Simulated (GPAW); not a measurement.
# KMgF3: what the settings do to the optical spectrum

Settings are changed, step by step, from a base run on KMgF3.

Program: GPAW 26.7.0. Level of theory: DFT, PBE, plane-wave PAW (GPAW data sets), scalar-relativistic, RPA, optical limit. Results are calculated unless marked as measured.

This is a report of a sequence of runs, with most program output left out.

## (1) Starting point

Symmetry: Pm-3m, No. 221, cubic system. Conventional cell: a = 3.986 Å, b = 3.986 Å, c = 3.986 Å, α = 90.00°, β = 90.00°, γ = 90.00°. K has 12 F at 2.82 Å nearest. Mg has 6 F at 1.99 Å nearest. Nearest to F lie 2 Mg at 1.99 Å and 4 K at 2.82 Å. Farther neighbours and most contacts between anions are not listed.

Structure file:

```cif
data_structure
_symmetry_space_group_name_H-M 'P 1'
_symmetry_Int_Tables_number 1
_cell_length_a 3.9859
_cell_length_b 3.9859
_cell_length_c 3.9859
_cell_angle_alpha 90.000
_cell_angle_beta 90.000
_cell_angle_gamma 90.000
_cell_volume 63.33
loop_
_atom_site_label
_atom_site_type_symbol
_atom_site_fract_x
_atom_site_fract_y
_atom_site_fract_z
_atom_site_occupancy
K1 K 0.50000 0.50000 0.50000 1
Mg2 Mg 0.00000 0.00000 0.00000 1
F3 F 0.00000 0.00000 0.50000 1
F4 F 0.00000 0.50000 0.00000 1
F5 F 0.50000 0.00000 0.00000 1
```

## (2) Bands for the response

At the fixed density, many empty bands are solved on the mesh of the response, since the spectrum sums over them.

This step: DFT, PBE, plane-wave PAW (GPAW data sets), scalar-relativistic, bands at fixed density (GPAW 26.7.0).

nscf.py reads:

```python
from ase.dft.bandgap import bandgap
from gpaw import GPAW, FermiDirac

calc = GPAW('gs.gpw').fixed_density(kpts={'size': (8, 8, 8), 'gamma': True}, nbands=73, convergence={'bands': 67},
                                    occupations=FermiDirac(0.001), txt='nscf.txt')
print('gap (eV)', bandgap(calc, output=None)[0])
print('direct gap (eV)', bandgap(calc, direct=True, output=None)[0])
print('top band over the Fermi level (eV)', min(calc.get_eigenvalues(kpt=k)[66] for k in range(len(calc.get_ibz_k_points()))) - calc.get_fermi_level())
calc.write('full.gpw', mode='all')
```

On the command line:

```
$ OMP_NUM_THREADS=1 python nscf.py
```

Elapsed: 3.1 min, on 1 thread of Arm Neoverse V1, shared host; peak memory 0.23 GiB.

This step gave:

```
gap on the k-mesh      : 7.317 eV
direct gap on the mesh : 7.635 eV
```

## (3) Dielectric function, RPA

Local fields let the induced charge screen the field inside the cell, which as a rule lowers ε, most along directions where the density is uneven.

This step: DFT, PBE, plane-wave PAW (GPAW data sets), scalar-relativistic, RPA, optical limit (GPAW 26.7.0).

df.py reads:

```python
from gpaw.response.df import DielectricFunction

df = DielectricFunction('full.gpw', frequencies={'type': 'nonlinear', 'domega0': 0.03, 'omega2': 8},
                        ecut=50,
                        eta=0.15,
                        nbands=67,
                        txt='df.txt')
for direction in ['x']:
    df.get_dielectric_function(xc='RPA', direction=direction, filename=f'df_{direction}.csv')
```

On the command line:

```
$ OMP_NUM_THREADS=1 python df.py
```

Wall time 20 s (1 thread); peak memory 0.32 GiB.

This step gave:

| Quantity | Value |
| --- | --- |
| electronic dielectric constant ε∞, mean over x, y and z (by symmetry where fewer were run) | 2.002 |
| main peak of Im epsilon, first axis | 11.48 eV |

Values under the direct gap are tails of Lorentzian lines. The Im ε, E ∥ x by photon energy; read off at these points:

```
photon energy (eV)  Im ε, E ∥ x
              0.00            0
              0.50       7.1e-4
              1.00      0.00143
              1.50      0.00219
              2.00      0.00300
              2.50      0.00389
              3.00      0.00489
              3.50      0.00604
              4.00      0.00740
              4.50      0.00905
              5.00       0.0112
              5.50       0.0140
              6.00       0.0180
              6.50       0.0244
              7.00       0.0373
              7.50       0.0920
              8.00        0.343
              8.50        0.424
              9.00        0.744
              9.09        0.777
              9.50        0.553
             10.00        0.872
             10.50         1.30
             11.00         1.88
             11.50         2.25
             12.00         1.45
             12.50         1.17
             13.00         1.25
             13.50        0.966
```

The most distinct maxima of the Im ε, E ∥ x lie at 9.09 and 11.48 eV, the highest at 11.5 eV. 

## (4) Scissors of 0.4 eV

A scissors shift moves all empty bands up rigidly, as a cheap stand-in for the quasiparticle correction.

Changes to df.py since step 3:

```diff
@@ -6,2 +6,3 @@
                         nbands=67,
+                        eshift=0.4,
                         txt='df.txt')
```

On the command line:

```
$ OMP_NUM_THREADS=1 python df.py
```

It took 20 s on 1 thread; peak memory 0.32 GiB.

Read-outs, printed or worked out from the files:

```
electronic dielectric constant ε∞, mean over x, y and z (by symmetry where fewer were run) : 1.977
main peak of Im epsilon, first axis                                                        : 11.88 eV
```

The runs together. Table of Im ε by photon energy; read off at these points:

```
photon energy (eV)  base run  scissors of 0.4 eV
              0.00         0                   0
              0.50    7.1e-4              6.4e-4
              1.00   0.00143             0.00130
              1.50   0.00219             0.00198
              2.00   0.00300             0.00271
              2.50   0.00389             0.00350
              3.00   0.00489             0.00438
              3.50   0.00604             0.00538
              4.00   0.00740             0.00654
              4.50   0.00905             0.00793
              5.00    0.0112             0.00964
              5.50    0.0140              0.0118
              6.00    0.0180              0.0148
              6.50    0.0244              0.0192
              7.00    0.0373              0.0264
              7.50    0.0920              0.0420
              8.00     0.343               0.124
              8.50     0.424               0.396
              9.00     0.744               0.382
              9.09     0.777               0.406
              9.50     0.553               0.771
             10.00     0.872               0.663
             10.50      1.30               0.897
             11.00      1.88                1.52
             11.50      2.25                2.02
             11.87      1.73                2.26
             12.00      1.45                2.20
             12.50      1.17                1.33
             13.00      1.25                1.17
             13.50     0.966                1.24
```

ε∞ goes from 2.00 to 1.98 and the main peak goes from 11.5 to 11.9 eV, at about the same cost with the bands' step included (this step alone took 20 s, against 20 s).

## (5) Scissors of 0.8 eV

Changes to df.py since step 4:

```diff
@@ -6,3 +6,3 @@
                         nbands=67,
-                        eshift=0.4,
+                        eshift=0.8,
                         txt='df.txt')
```

On the command line:

```
$ OMP_NUM_THREADS=1 python df.py
```

Elapsed: 20 s, on 1 thread; peak memory 0.32 GiB.

This step gave:

```
electronic dielectric constant ε∞, mean over x, y and z (by symmetry where fewer were run) : 1.955
main peak of Im epsilon, first axis                                                        : 12.28 eV
```

The Im ε has structure finer than the step of the table below, so its rows give means over 0.5 eV, whole bins alone (the curve runs from 0 to 14.0 eV). Peaks (eV: height): base run 9.09: 0.778, 11.48: 2.26; scissors of 0.8 eV 9.89: 0.776, 12.26: 2.26.

The runs together. Table of Im ε by photon energy; means over each step:

```
photon energy (eV)  base run  scissors of 0.8 eV
               0.5    7.1e-4              5.9e-4
               1.0   0.00144             0.00118
               1.5   0.00220             0.00180
               2.0   0.00301             0.00246
               2.5   0.00390             0.00317
               3.0   0.00490             0.00395
               3.5   0.00605             0.00483
               4.0   0.00741             0.00583
               4.5   0.00907             0.00702
               5.0    0.0112             0.00845
               5.5    0.0140              0.0102
               6.0    0.0181              0.0126
               6.5    0.0247              0.0158
               7.0    0.0384              0.0206
               7.5    0.0994              0.0290
               8.0     0.331              0.0513
               8.5     0.423               0.169
               9.0     0.664               0.413
               9.5     0.606               0.475
              10.0     0.849               0.647
              10.5      1.27               0.710
              11.0      1.85               0.927
              11.5      2.18                1.53
              12.0      1.52                2.06
              12.5      1.17                2.02
              13.0      1.23                1.27
              13.5     0.964                1.20
```

ε∞ goes from 2.00 to 1.95 and the main peak goes from 11.5 to 12.3 eV, at about the same cost with the bands' step included (this step alone took 20 s, against 20 s).

## (6) Scissors of 1.2 eV

Changes to df.py since step 5:

```diff
@@ -6,3 +6,3 @@
                         nbands=67,
-                        eshift=0.8,
+                        eshift=1.2,
                         txt='df.txt')
```

On the command line:

```
$ OMP_NUM_THREADS=1 python df.py
```

Wall time 20 s (1 thread); peak memory 0.32 GiB.

Numbers from this step:

```
electronic dielectric constant ε∞, mean over x, y and z (by symmetry where fewer were run) : 1.933
main peak of Im epsilon, first axis                                                        : 12.68 eV
```

The Im ε has structure finer than the step of the table below, so its rows give means over 0.5 eV, whole bins alone (the curve runs from 0 to 14.0 eV). Peaks (eV: height): base run 9.09: 0.778, 11.48: 2.26; scissors of 1.2 eV 12.67: 2.26.

The runs together. Table of Im ε by photon energy; means over each step:

```
photon energy (eV)  base run  scissors of 1.2 eV
               0.5    7.1e-4              5.4e-4
               1.0   0.00144             0.00108
               1.5   0.00220             0.00165
               2.0   0.00301             0.00224
               2.5   0.00390             0.00288
               3.0   0.00490             0.00358
               3.5   0.00605             0.00435
               4.0   0.00741             0.00523
               4.5   0.00907             0.00626
               5.0    0.0112             0.00747
               5.5    0.0140             0.00895
               6.0    0.0181              0.0108
               6.5    0.0247              0.0133
               7.0    0.0384              0.0167
               7.5    0.0994              0.0220
               8.0     0.331              0.0317
               8.5     0.423              0.0625
               9.0     0.664               0.220
               9.5     0.606               0.429
              10.0     0.849               0.539
              10.5      1.27               0.611
              11.0      1.85               0.771
              11.5      2.18                1.02
              12.0      1.52                1.65
              12.5      1.17                2.13
              13.0      1.23                1.87
              13.5     0.964                1.21
```

ε∞ goes from 2.00 to 1.93 and the main peak goes from 11.5 to 12.7 eV, at about the same cost with the bands' step included (this step alone took 20 s, against 20 s).

## (7) Scissors of 1.6 eV

Changes to df.py since step 6:

```diff
@@ -6,3 +6,3 @@
                         nbands=67,
-                        eshift=1.2,
+                        eshift=1.6,
                         txt='df.txt')
```

On the command line:

```
$ OMP_NUM_THREADS=1 python df.py
```

It took 20 s on 1 thread; peak memory 0.32 GiB.

Numbers from this step:

- electronic dielectric constant ε∞, mean over x, y and z (by symmetry where fewer were run): 1.913
- main peak of Im epsilon, first axis: 13.07 eV

The Im ε has structure finer than the step of the table below, so its rows give means over 0.5 eV, whole bins alone (the curve runs from 0 to 14.0 eV). Peaks (eV: height): base run 9.09: 0.778, 11.48: 2.26; scissors of 1.6 eV 13.08: 2.26.

The runs together. Im ε against photon energy; means over each step:

```
photon energy (eV)  base run  scissors of 1.6 eV
               0.5    7.1e-4              4.9e-4
               1.0   0.00144              9.9e-4
               1.5   0.00220             0.00151
               2.0   0.00301             0.00205
               2.5   0.00390             0.00263
               3.0   0.00490             0.00325
               3.5   0.00605             0.00395
               4.0   0.00741             0.00472
               4.5   0.00907             0.00561
               5.0    0.0112             0.00666
               5.5    0.0140             0.00790
               6.0    0.0181             0.00944
               6.5    0.0247              0.0114
               7.0    0.0384              0.0140
               7.5    0.0994              0.0177
               8.0     0.331              0.0236
               8.5     0.423              0.0350
               9.0     0.664              0.0789
               9.5     0.606               0.274
              10.0     0.849               0.428
              10.5      1.27               0.612
              11.0      1.85               0.591
              11.5      2.18               0.819
              12.0      1.52                1.14
              12.5      1.17                1.75
              13.0      1.23                2.17
              13.5     0.964                1.69
```

ε∞ goes from 2.00 to 1.91, at about the same cost with the bands' step included (this step alone took 20 s, against 20 s).

## (8) Scissors of 2 eV

Changes to df.py since step 7:

```diff
@@ -6,3 +6,3 @@
                         nbands=67,
-                        eshift=1.6,
+                        eshift=2.0,
                         txt='df.txt')
```

On the command line:

```
$ OMP_NUM_THREADS=1 python df.py
```

The job ended after 20 s (1 thread; peak memory 0.32 GiB).

Numbers from this step:

* electronic dielectric constant ε∞, mean over x, y and z (by symmetry where fewer were run): 1.894
* main peak of Im epsilon, first axis: 13.48 eV

The Im ε has structure finer than the step of the table below, so its rows give means over 0.5 eV, whole bins alone (the curve runs from 0 to 14.0 eV). Peaks (eV: height): base run 9.09: 0.778, 11.48: 2.26; scissors of 2 eV 13.51: 2.26.

The runs together. Im ε against photon energy; means over each step:

```
photon energy (eV)  base run  scissors of 2 eV
               0.5    7.1e-4            4.5e-4
               1.0   0.00144            9.1e-4
               1.5   0.00220           0.00139
               2.0   0.00301           0.00188
               2.5   0.00390           0.00241
               3.0   0.00490           0.00297
               3.5   0.00605           0.00359
               4.0   0.00741           0.00429
               4.5   0.00907           0.00507
               5.0    0.0112           0.00598
               5.5    0.0140           0.00704
               6.0    0.0181           0.00833
               6.5    0.0247           0.00993
               7.0    0.0384            0.0120
               7.5    0.0994            0.0148
               8.0     0.331            0.0188
               8.5     0.423            0.0253
               9.0     0.664            0.0391
               9.5     0.606            0.0997
              10.0     0.849             0.332
              10.5      1.27             0.425
              11.0      1.85             0.663
              11.5      2.18             0.608
              12.0      1.52             0.847
              12.5      1.17              1.27
              13.0      1.23              1.85
              13.5     0.964              2.18
```

ε∞ goes from 2.00 to 1.89, at about the same cost with the bands' step included (this step alone took 20 s, against 20 s).

## (9) Cost and result

Times include the step that made the bands; memory is that of the last step alone.

Times are for 1 thread of Arm Neoverse V1, shared host. Results by setting:

```
no.                       run  electronic dielectric constant ε∞, mean over x, y and z (by symmetry where fewer were run)     time  memory (GiB)
  1  dielectric function, RPA                                                                                       2.002  3.5 min          0.32
  2        scissors of 0.4 eV                                                                                       1.977  3.5 min          0.32
  3        scissors of 0.8 eV                                                                                       1.955  3.5 min          0.32
  4        scissors of 1.2 eV                                                                                       1.933  3.5 min          0.32
  5        scissors of 1.6 eV                                                                                       1.913  3.5 min          0.32
  6          scissors of 2 eV                                                                                       1.894  3.5 min          0.32
```

## (10) What came out

```
electronic dielectric constant ε∞, mean over x, y and z (by symmetry where fewer were run) (RPA) : 2.00
main peak of Im epsilon, first axis                                                              : 11.5 eV
```

ε∞ moves most in “scissors of 2 eV” (-5 %), “scissors of 1.6 eV” (-4 %) and “scissors of 1.2 eV” (-3 %). On the mesh the gap is 7.32 eV and the least direct gap 7.64 eV, so on this mesh the band edges lie at different points. Across the runs of step 9 the electronic dielectric constant ε∞, mean over x, y and z (by symmetry where fewer were run) runs from 1.89 (scissors of 2 eV) to 2.00 (dielectric function, RPA). Excitons and phonon-assisted transitions are missing; PBE gaps are as a rule too small, which pulls the onset down and ε∞ up. The sum runs over mesh points, so small or evenly spaced maxima can still be ripples of the mesh. In this version of GPAW the matrix elements of the optical limit are incomplete, which can lower ε − 1 by up to a tenth where first-row anions or d states rule, and shift it by more in d metals.

[Machine, clock and banner lines and Python warnings are left out of the logs.]

[Logs are printed without paths, hosts, clocks, repeated set-up lines and the standing remarks that a program may print on its own settings, such as how far it seeks lower states.]

[Hosts, paths, dates, database ids (printed as entryN), source tags and the programs' standing remarks are cut or masked in the printed files.]
